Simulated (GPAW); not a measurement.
NaCl (Fm-3m), treated twice.

The database entry behind the starting cell differs from later determinations by our own check (an axis about 0.4 % short against later determinations), so it need not match the best structure at ambient conditions.

It takes space group Fm-3m (No. 225, cubic). Conventional cell: a = 5.620 Å, b = 5.620 Å, c = 5.620 Å, α = 90.00°, β = 90.00°, γ = 90.00°. Nearest to Na lie 6 Cl at 2.81 Å. Nearest to Cl lie 6 Na at 2.81 Å. Farther neighbours and most contacts between anions are not listed.

```
Na Cl
1.0
     0.00000    2.81000    2.81000
     2.81000    0.00000    2.81000
     2.81000    2.81000    0.00000
Na Cl
1 1
Direct
  0.00000 0.00000 0.00000
  0.50000 0.50000 0.50000
```

The cell and positions come from the Crystallography Open Database and are kept as given unless a step says otherwise.

The first (GPAW, one-shot HSE06 on PBE, PAW, 6×6×6 mesh, static) moved the gap on the mesh from 5.16 eV to 6.43 eV.

Question: What gap does the second give (GPAW, one-shot PBE0 on PBE, PAW, 6×6×6 mesh, static)?

7.22 eV, that is +0.79 eV from the first. A hybrid holds a fixed share of exchange, and no screening is computed.

Measured cost of this study's runs, whether or not they are used above (GPAW, NaCl, 2 atoms, cutoff 450 eV), all on 12 MPI ranks of Arm Neoverse V1, shared host:

| run | level | k-mesh | wall time |
| --- | --- | --- | --- |
| SCF | PBE | 8×8×8 | 4.6 s |
| hybrid levels | HSE06 on PBE | 6×6×6 | 3.5 s |
| hybrid levels | PBE0 on PBE | 6×6×6 | 3.7 s |

Each time is that of one step. Some steps read the files of earlier runs, which need not all be listed here.

[Paths, hosts, dates, memory and timing lines, banners, echoed tables and standing remarks are left out of the program output.]

[Logs are printed without paths, hosts, clocks, repeated set-up lines and the standing remarks that a program may print on its own settings, such as how far it seeks lower states.]

[Runs of the session that timed out or met a known fault of the program may be left out.]

[Hosts, paths, dates, database ids (printed as entryN), source tags and the programs' standing remarks are cut or masked in the printed files.]
